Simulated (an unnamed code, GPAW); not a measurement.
# Optical response of a layer of GeS (model structure)

Wanted: the polarisability per area and the absorbance of a GeS (model structure) sheet. The cell was made here by substitution or stacking, whether or not such a phase is known. The cell is first relaxed with the unnamed code.

Calculated with GPAW 26.7.0; DFT, revPBE, plane-wave PAW (GPAW data sets), scalar-relativistic, RPA, optical limit.

### 1. Set-up

The cell holds 4 atoms: 2 Ge and 2 S. Cell: a = 4.134 Å, b = 3.605 Å, c = 29.054 Å, α = 90.0°, β = 90.0°, γ = 90.0°. All Se replaced by S in a single layer of GeSe. Vacuum lies along c. The height across the vacuum is the one that the program set for its solve, not the one typed.

### 2. Relaxation

Spectra hang on bond lengths, so the cell is first brought to its minimum.

This step: DFT, revPBE, plane-wave PAW, default files, scalar-relativistic, relaxation (unnamed code).

input.yaml reads:

```yaml
crystal:
  lattice:
    - [4.133625, 0.0, 0.0]
    - [0.0, 3.605125, 0.0]
    - [0.0, 0.0, 18.78382]
  atoms:
    - { symbol: Ge, position: [0.891, 0.0, 0.56993333] }
    - { symbol: Ge, position: [0.391, 0.5, 0.43006667] }
    - { symbol: S, position: [0.0, 0.0, 0.44470388] }
    - { symbol: S, position: [0.5, 0.5, 0.55529612] }
  periodic: [true, true, false]
kpoints:
  mp_grid: { grid: [6, 6, 1] }
scf:
  occupations: { method: fermi_dirac, width: 0.05 }
hamiltonian:
  xc: revpbe
output:
  forces: true
  stress: true
relax:
  f_tol: 0.02
  max_steps: 50
  cell: {}
```

On the command line:

```sh
dft run input.yaml --threads 1 --pin off --max-ram 4096MiB --backend cpu --events-out ev --progress --plain --runs-dir out
```

Numbers of over 12 decimals in the logs are rounded to 6 here.

Output:

```text
Warning: crystal.periodic: the lattice vector that does not repeat stood 0.000° off the slab's normal, 18.784 Å along it as the deck builds it. The run solves the slab on a vector along the normal, 29.054 Å long, with every atom where it was (on the deck's vector they left 16.16 Å outside them, and the widest stretch free of ions among them is 2.08 Å). A fractional position that the run reports is one of the run's ce [...]
crystal.periodic: the lattice vector that does not repeat stood 0.000° off the slab's normal, 18.784 Å along it as the deck builds it. The run solves the slab on a vector along the normal, 29.054 Å long, with every atom where it was (on the deck's vector they left 16.16 Å outside them, and the widest stretch free of ions among them is 2.08 Å). A fractional position that the run reports is one of the run's cell, which [...]
Engine: dft, x86_64-unknown-linux-gnu
Pseudopotentials: kind: paw
Pseudopotential: Ge, paw, valence charge 14, recommended cutoff 420 eV (normal), Ge.paw
Pseudopotential: S, paw, valence charge 6, recommended cutoff 420 eV (normal), S.paw
Functional definition: revPBE
  parameter kappa = 1.245
  parameter beta = 0.066725
  exchange = pbe_x(kappa = kappa, mu = beta*pi^2/3)
  correlation = pbe_c(beta = beta)
Crystal: 4 atoms, lattice volume = 432.976 Å³
Basis set: ecut = 420 eV, 8349 PW (Γ), exchange–correlation on 60×50×400 points (8 copies of the dense FFT grid, shifted against one another)
Bands: 24, of which v1, the nominal top of the filled ones, is band 20 counted from 1 (19 counted from 0)
Symmetry: 4 space group operations
Space group: Pmn21 (ITA 31), of the structure as read, at distance tolerance 7.6e-5 Å
k-points: 16 of 36 (time reversal used)
Non-local potential: Ge, projectors of the file, l = 0: 2, l = 1: 2, l = 2: 3, l = 3: 1
Non-local potential: S, projectors of the file, l = 0: 2, l = 1: 2, l = 2: 2
PAW form: soft (Blöchl's): semilocal exchange-correlation on the pseudo side does not see the compensation charge
PAW frozen core: Ge, regenerated for the run's functional, and the local potential with it (the file was generated under x = pbe(κ = 0.804, μ = 0.219515), c = pbe(β = 0.066725))
PAW frozen core: S, regenerated for the run's functional, and the local potential with it (the file was generated under x = pbe(κ = 0.804, μ = 0.219515), c = pbe(β = 0.066725))
PAW one-centre angular grid: Ge, 590 points (default); XC on 64 Gauss nodes
PAW one-centre angular grid: S, 110 points (default); XC on 64 Gauss nodes
Initial density: superposition of atomic densities (neutral atoms: chi_scale 0, normalization atom), corrected by the library's trained network
Initial wavefunctions: pseudopotential atomic-orbital guess
Functional: x = revpbe(κ = 1.245, μ = 0.219515), c = pbe(β = 0.066725)
SCF iter   1: F=—  HF=-10408.123683 eV  |F-HF|=—  |Δ(HF+E_count)|=         —  Δρ=1.27e-3  dr2=1.23e-2  ethr=1.77e-3  ⟨swp⟩=9.8  Hψ=2301  notcnv=0
preconditioner: auto → Resta (q_TF=auto, 1.834 Å⁻¹)  ε∞=1.8  [insulator: Δε(μ)=1.408 eV  Ē_g=8.925 eV  σ=0.050 eV  W_gap=1.00  n_scr=44 (ndim 8)  ℏωp=8.0 eV  f_vac=0.770  D(μ)=0.00/eV (n_scr^D=0)  ε∞_Penn≈1.8  vacuum switching on, ρ_ref=5.8e-3 e/Å³]
SCF iter   2: F=—  HF=-10408.120543 eV  |F-HF|=—  |Δ(HF+E_count)|=   3.14e-3  Δρ=5.79e-4  dr2=2.02e-3  ethr=3.06e-5  ⟨swp⟩=3.8  Hψ=1134  notcnv=0
SCF iter   3: F=—  HF=-10408.120933 eV  |F-HF|=—  |Δ(HF+E_count)|=   3.90e-4  Δρ=1.73e-4  dr2=2.30e-4  ethr=5.05e-6  ⟨swp⟩=3.1  Hψ=787  notcnv=0
SCF iter   4: F=—  HF=-10408.120968 eV  |F-HF|=—  |Δ(HF+E_count)|=   3.46e-5  Δρ=5.17e-5  dr2=1.87e-5  ethr=5.75e-7  ⟨swp⟩=2.7  Hψ=751  notcnv=0
SCF iter   5: F=—  HF=-10408.120923 eV  |F-HF|=—  |Δ(HF+E_count)|=   4.50e-5  Δρ=1.94e-5  dr2=1.49e-6  ethr=4.67e-8  ⟨swp⟩=2.9  Hψ=791  notcnv=0
SCF iter   6: F=—  HF=-10408.120920 eV  |F-HF|=—  |Δ(HF+E_count)|=   2.90e-6  Δρ=5.96e-6  dr2=2.10e-7  ethr=3.73e-9  ⟨swp⟩=3.1  Hψ=779  notcnv=0
SCF iter   7: F=-10408.120920 eV  HF=-10408.120920 eV  |F-HF|=1.76e-8  |Δ(HF+E_count)|=   3.41e-8  Δρ=1.37e-6  dr2=1.22e-8  ethr=2.50e-10  ⟨swp⟩=6.2  Hψ=1725  notcnv=0
SCF 1 converged in 7 iterations: F = -10408.120920 eV  dr2 = 1.22e-8
  greatest PAW one-centre occupation: 0.998 electrons in one spin orbital (limit 2), on the Ge atom at site 1 (counted from 0), in its partial waves of l = 2
relax step   1: F+E_penalty+E_count = -10408.12092014 eV  Δ(F+E_penalty+E_count) = +0.000e0 eV  max|allowed force component| = 2.530e-1 eV/Å  Δτ_max = 0.0000 Å  P = +3.779 N/m  Ω = 432.976 Å³  fix = [c, alpha, beta]  reactions: c +0.000 N/m  (7 SCF iters, dr2 threshold 1.00e-7 eV, accepted)
Crystal: 4 atoms, lattice volume = 462.911 Å³
Basis set: ecut = 420 eV, 9071 PW (Γ), exchange–correlation on 60×50×400 points (8 copies of the dense FFT grid, shifted against one another)
Initial density: handed on by an earlier stage of this run
Initial wavefunctions: those handed on with the density
iter 1 solved again at ethr=2.58e-5 eV; its pass at ethr=3.10e-3 eV (dr2=1.03e-2 eV) is discarded
SCF iter   1: F=—  HF=-10408.264870 eV  |F-HF|=—  |Δ(HF+E_count)|=         —  Δρ=1.40e-3  dr2=1.06e-2  ethr=2.58e-5  ⟨swp⟩=3.6  Hψ=2917  notcnv=0
preconditioner: auto → Resta (q_TF=auto, 1.814 Å⁻¹)  ε∞=1.8  [insulator: Δε(μ)=1.742 eV  Ē_g=8.654 eV  σ=0.050 eV  W_gap=1.00  n_scr=48 (ndim 8)  ℏωp=7.7 eV  f_vac=0.775  D(μ)=0.00/eV (n_scr^D=0)  ε∞_Penn≈1.8  vacuum switching on, ρ_ref=5.4e-3 e/Å³]
SCF iter   2: F=—  HF=-10408.263823 eV  |F-HF|=—  |Δ(HF+E_count)|=   1.05e-3  Δρ=7.40e-4  dr2=2.11e-3  ethr=2.58e-5  ⟨swp⟩=2.0  Hψ=508  notcnv=0
SCF iter   3: F=—  HF=-10408.264106 eV  |F-HF|=—  |Δ(HF+E_count)|=   2.83e-4  Δρ=2.17e-4  dr2=4.03e-4  ethr=5.28e-6  ⟨swp⟩=2.6  Hψ=585  notcnv=0
SCF iter   4: F=—  HF=-10408.264106 eV  |F-HF|=—  |Δ(HF+E_count)|=   2.20e-7  Δρ=5.18e-5  dr2=1.29e-5  ethr=1.01e-6  ⟨swp⟩=2.8  Hψ=576  notcnv=0
SCF iter   5: F=—  HF=-10408.264031 eV  |F-HF|=—  |Δ(HF+E_count)|=   7.52e-5  Δρ=2.05e-5  dr2=2.02e-6  ethr=3.21e-8  ⟨swp⟩=3.1  Hψ=731  notcnv=0
SCF iter   6: F=-10408.264031 eV  HF=-10408.264031 eV  |F-HF|=1.09e-7  |Δ(HF+E_count)|=   5.27e-7  Δρ=3.73e-6  dr2=4.79e-8  ethr=1.00e-9  ⟨swp⟩=6.3  Hψ=1648  notcnv=0
SCF 2 converged in 6 iterations: F = -10408.264031 eV  dr2 = 4.79e-8
  greatest PAW one-centre occupation: 0.998 electrons in one spin orbital (limit 2), on the Ge atom at site 0 (counted from 0), in its partial waves of l = 2
[...]
[... from here on, the SCF cycles and remarks between the steps are left out ...]
relax step   4: F+E_penalty+E_count = -10408.29730743 eV  Δ(F+E_penalty+E_count) = -7.849e-3 eV  max|allowed force component| = 7.154e-2 eV/Å  Δτ_max = 0.0167 Å  P = +0.051 N/m  Ω = 483.718 Å³  energy of the carried Pulay correction = -1.171e-3 eV  fix = [c, alpha, beta]  reactions: c +0.000 N/m  (5 SCF iters, dr2 threshold 3.15e-7 eV, accepted)
relax step   5: F+E_penalty+E_count = -10408.30255502 eV  Δ(F+E_penalty+E_count) = -5.248e-3 eV  max|allowed force component| = 1.069e-1 eV/Å  Δτ_max = 0.0643 Å  P = -0.238 N/m  Ω = 495.364 Å³  energy of the carried Pulay correction = -1.422e-3 eV  fix = [c, alpha, beta]  reactions: c -0.000 N/m  (6 SCF iters, dr2 threshold 3.20e-7 eV, accepted)
relax step   6: F+E_penalty+E_count = -10408.30206697 eV  Δ(F+E_penalty+E_count) = +4.881e-4 eV  max|allowed force component| = 1.049e-1 eV/Å  Δτ_max = 0.0324 Å  P = +0.007 N/m  Ω = 502.066 Å³  energy of the carried Pulay correction = -1.564e-3 eV  fix = [c, alpha, beta]  (6 SCF iters, dr2 threshold 4.00e-7 eV, rejected (line search))
relax step   7: F+E_penalty+E_count = -10408.30605460 eV  Δ(F+E_penalty+E_count) = -3.500e-3 eV  max|allowed force component| = 1.941e-2 eV/Å  Δτ_max = 0.0194 Å  P = -0.001 N/m  Ω = 494.465 Å³  energy of the carried Pulay correction = -1.403e-3 eV  fix = [c, alpha, beta]  reactions: c +0.000 N/m  (9 SCF iters, accepted)
relax step   8: F+E_penalty+E_count = -10408.31317258 eV  Δ(F+E_penalty+E_count) = -7.118e-3 eV  max|allowed force component| = 1.987e-2 eV/Å  Δτ_max = 0.0000 Å  P = +0.106 N/m  Ω = 494.465 Å³  fix = [c, alpha, beta]  reactions: c +0.000 N/m  stress off target by 2.10e-1 N/m on what of the cell is left free  SCF on the basis re-selected at this cell (its energy is not comparable with the rows above)  (10 SCF iters)
relax step   9: F+E_penalty+E_count = -10408.31557010 eV  Δ(F+E_penalty+E_count) = -2.398e-3 eV  max|allowed force component| = 4.322e-3 eV/Å  Δτ_max = 0.0108 Å  P = +0.073 N/m  Ω = 498.524 Å³  energy of the carried Pulay correction = -8.474e-5 eV  fix = [c, alpha, beta]  reactions: c +0.000 N/m  (5 SCF iters, dr2 threshold 6.90e-8 eV, accepted)
relax step  10: F+E_penalty+E_count = -10408.31768864 eV  Δ(F+E_penalty+E_count) = -2.119e-3 eV  max|allowed force component| = 1.397e-2 eV/Å  Δτ_max = 0.0303 Å  P = +0.052 N/m  Ω = 508.247 Å³  energy of the carried Pulay correction = -3.254e-4 eV  fix = [c, alpha, beta]  reactions: c +0.000 N/m  (6 SCF iters, dr2 threshold 3.24e-8 eV, accepted)
relax step  11: F+E_penalty+E_count = -10408.31777010 eV  Δ(F+E_penalty+E_count) = -8.146e-5 eV  max|allowed force component| = 4.340e-3 eV/Å  Δτ_max = 0.0030 Å  P = +0.002 N/m  Ω = 507.815 Å³  energy of the carried Pulay correction = -3.134e-4 eV  fix = [c, alpha, beta]  reactions: c -0.000 N/m  (5 SCF iters, dr2 threshold 6.04e-9 eV, accepted)
Basis set: ecut = 420 eV, 9825 PW (Γ), exchange–correlation on 72×50×400 points (8 copies of the dense FFT grid, shifted against one another)
iter 1 solved again at ethr=1.48e-6 eV; its pass at ethr=3.10e-3 eV (dr2=5.91e-4 eV) is discarded
SCF iter   1: F=—  HF=-10408.282886 eV  |F-HF|=—  |Δ(HF+E_count)|=         —  Δρ=3.66e-4  dr2=4.28e-5  ethr=1.48e-6  ⟨swp⟩=4.8  Hψ=3494  notcnv=0
preconditioner: auto → Resta (q_TF=auto, 1.786 Å⁻¹)  ε∞=1.7  [insulator: Δε(μ)=1.983 eV  Ē_g=8.517 eV  σ=0.050 eV  W_gap=1.00  n_scr=44 (ndim 8)  ℏωp=7.4 eV  f_vac=0.774  D(μ)=0.00/eV (n_scr^D=0)  ε∞_Penn≈1.7  vacuum switching on, ρ_ref=5.3e-3 e/Å³]
SCF iter   2: F=—  HF=-10408.305609 eV  |F-HF|=—  |Δ(HF+E_count)|=   2.27e-2  Δρ=1.83e-4  dr2=7.55e-6  ethr=1.07e-7  ⟨swp⟩=3.4  Hψ=762  notcnv=0
SCF iter   3: F=—  HF=-10408.313927 eV  |F-HF|=—  |Δ(HF+E_count)|=   8.32e-3  Δρ=9.17e-5  dr2=3.55e-6  ethr=1.89e-8  ⟨swp⟩=3.6  Hψ=681  notcnv=0
SCF iter   4: F=—  HF=-10408.317627 eV  |F-HF|=—  |Δ(HF+E_count)|=   3.70e-3  Δρ=2.47e-5  dr2=1.31e-6  ethr=8.88e-9  ⟨swp⟩=3.0  Hψ=621  notcnv=0
SCF iter   5: F=—  HF=-10408.318103 eV  |F-HF|=—  |Δ(HF+E_count)|=   4.75e-4  Δρ=4.36e-6  dr2=1.47e-7  ethr=3.28e-9  ⟨swp⟩=2.9  Hψ=571  notcnv=0
SCF iter   6: F=—  HF=-10408.318110 eV  |F-HF|=—  |Δ(HF+E_count)|=   7.80e-6  Δρ=1.11e-6  dr2=5.64e-9  ethr=3.68e-10  ⟨swp⟩=2.7  Hψ=614  notcnv=0
SCF iter   7: F=—  HF=-10408.318111 eV  |F-HF|=—  |Δ(HF+E_count)|=   9.46e-7  Δρ=2.75e-7  dr2=4.04e-10  ethr=1.41e-11  ⟨swp⟩=3.2  Hψ=780  notcnv=0
SCF iter   8: F=—  HF=-10408.318111 eV  |F-HF|=—  |Δ(HF+E_count)|=   6.69e-8  Δρ=1.10e-7  dr2=4.26e-11  ethr=1.01e-12  ⟨swp⟩=2.9  Hψ=792  notcnv=0
SCF iter   9: F=-10408.318111 eV  HF=-10408.318111 eV  |F-HF|=1.04e-9  |Δ(HF+E_count)|=   1.79e-9  Δρ=2.76e-8  dr2=3.99e-12  ethr=1.00e-12  ⟨swp⟩=8.0  Hψ=2190  notcnv=0
SCF 12 converged in 9 iterations: F = -10408.318111 eV  dr2 = 3.99e-12
relax step  12: F+E_penalty+E_count = -10408.31811146 eV  Δ(F+E_penalty+E_count) = -3.414e-4 eV  max|allowed force component| = 4.392e-3 eV/Å  Δτ_max = 0.0000 Å  P = +0.001 N/m  Ω = 507.815 Å³  fix = [c, alpha, beta]  reactions: c -0.000 N/m  stress off target by 5.36e-3 N/m on what of the cell is left free  SCF on the basis re-selected at this cell (its energy is not comparable with the rows above)  (9 SCF iters)
basis re-selected at this cell: Δ(F+E_penalty+E_count) = -3.414e-4 eV, ΔP = -0.001 N/m vs the last step (what re-selecting the basis moved, of the pressure what is left beyond the Pulay correction that the steps carried, after the strain that the cell walked since its last selection, with what the two solves' SCF thresholds leave and, on support functions, any second-order correction that the steps lacked; it is no measure of the basis error at this ecutwfc). The dense FFT grid was sized anew with the basis: this SCF ran on 36×25×200 points, the steps before it on 32×25×200, so part of this shift can come from that change (see relax.cell in the input reference). [rest of the remark cut]
SCF converged after 9 iterations
Free energy (F): -10408.318111 eV
Harris-Foulkes:  -10408.318111 eV  (|F-HF|=1.04e-9)
Internal energy: -10408.318111 eV  (E = F + TS)
E sigma→0 (E₀):  -10408.318111 eV
Fermi energy:    -4.153115 eV
--- Per-component energies (eV) ---
  E_band       = -790.184678
  E_kinetic    = 429.129717
  E_local      = -53202.809302  (includes V_loc(G=0)·N_el)
  E_nonlocal   = 884.364760
  E_hartree    = 26007.148911
  E_xc         = -343.494882
  E_vxc        = -299.887888  (∫ρ·V_xc dr)
  E_paw        = -5243.072156  (= ΣΔE_a)
  E_vpaw       = -615.280213  (= ΣTr[D̂ρ^β])
  E_aug_tail   = 0.000633  (compensation charges beyond the density's cutoff)
  E_ewald      = 21060.730334
  E_core_change = -0.316125  (= ΣΔE_core)
  E_smearing   = -0.000000  (= −TS)
  E_closure    = 0.000000  (closes the sum)
  Σ components = -10408.318111   (vs F -10408.318111, Δ=0.00e0)
--- Forces (eV/Å), atoms counted from 1 ---
  atom   1  Ge    -0.00439159     0.00000000    -0.00154947
  atom   2  Ge    -0.00439159     0.00000000     0.00154947
  atom   3  S      0.00439206    -0.00000000    -0.00120532
  atom   4  S      0.00439206    -0.00000000     0.00120532
  max |Σ_I F_I| component: 9.32e-7 eV/Å
--- 2D stress c σ (N/m, compression-positive) ---
       -0.003123       0.000000      -0.000000
        0.000000       0.005361       0.000000
       -0.000000       0.000000      -0.000000
  P = ½ c Tr σ = 0.0011 N/m
--- Relaxed structure (10 steps of the walk, 9 accepted, 2 SCFs on fresh bases) ---
  F+E_penalty+E_count = -10408.31811146 eV   max|allowed force component| = 4.392e-3 eV/Å   (the final SCF, on the basis selected at the relaxed cell)
  cell:  # Å, volume = 507.8149 Å³
    - [4.829478, -3.9512763567315556e-17, 0]
    - [-3.446090338519302e-17, 3.619032, 0]
    - [0, 0, 29.054460]
  atoms:
    - { symbol: Ge, position: [0.864480, 1.6879811543844108e-18, 0.368037] }
    - { symbol: Ge, position: [0.364480, 0.500000, 0.278467] }
    - { symbol: S, position: [0.026520, -1.6879811543844085e-18, 0.288145] }
    - { symbol: S, position: [0.526520, 0.500000, 0.358359] }
```

Wall time 4.1 min (1 thread of AMD EPYC 7R43, shared host); peak memory 0.63 GiB.

With the open boundary the program solves in a cell lengthened to 29.1 Å along the normal; volumes below are of that cell.

Relaxation path:

| step | energy less that of the first step (eV) | largest force component (eV/Å) | volume (Å³) |
| --- | --- | --- | --- |
| 1 | 0.0000 | 0.2530 | 432.98 |
| 2 | -0.1431 | 0.1187 | 462.91 |
| 3 | -0.1685 | 0.0314 | 477.66 |
| 4 | -0.1764 | 0.0715 | 483.72 |
| 5 | -0.1816 | 0.1069 | 495.36 |
| 6 | -0.1811 | 0.1049 | 502.07 |
| 7 | -0.1851 | 0.0194 | 494.47 |
| 8* | -0.1923 | 0.0199 | 494.47 |
| 9 | -0.1947 | 0.0043 | 498.52 |
| 10 | -0.1968 | 0.0140 | 508.25 |
| 11 | -0.1969 | 0.0043 | 507.81 |
| 12* | -0.1972 | 0.0044 | 507.81 |

Relaxation steps marked * repeat the geometry before them on a plane-wave basis chosen anew for their cell, so energy and pressure can jump there. Relaxation step 6 was tried and not accepted.

The run keeps the 4 symmetry operations that it works with, so distortions that break them were not tested.

| cell as run | before | after | change |
| --- | --- | --- | --- |
| a (Å) | 4.134 | 4.829 | +16.8 % |
| b (Å) | 3.605 | 3.619 | +0.4 % |

The atoms that moved most (Å, along periodic axes as changes of fractional coordinates times the final cell, across vacuum about the mean position):

| atom | dx | dy | dz | length |
| --- | --- | --- | --- | --- |
| S3 | 0.128 | 0.000 | 0.019 | 0.129 |
| S4 | 0.128 | 0.000 | -0.019 | 0.129 |
| Ge1 | -0.128 | 0.000 | -0.012 | 0.129 |
| Ge2 | -0.128 | 0.000 | 0.012 | 0.129 |

Final coordinates:

```
Ge S
1.0
     4.82948    0.00000    0.00000
     0.00000    3.61903    0.00000
     0.00000    0.00000   29.05446
Ge S
2 2
Direct
  0.86448 0.00000 0.36804
  0.36448 0.50000 0.27847
  0.02652 0.00000 0.28814
  0.52652 0.50000 0.35836
```

The relaxation ends with a largest force component of 0.0044 eV/Å.

(Continued in part 2 of 2.)

[Machine, clock and banner lines and Python warnings are left out of the logs.]

[Logs are printed without paths, hosts, clocks, repeated set-up lines and the standing remarks that a program may print on its own settings, such as how far it seeks lower states.]

[Hosts, paths, dates, database ids (printed as entryN), source tags and the programs' standing remarks are cut or masked in the printed files.]
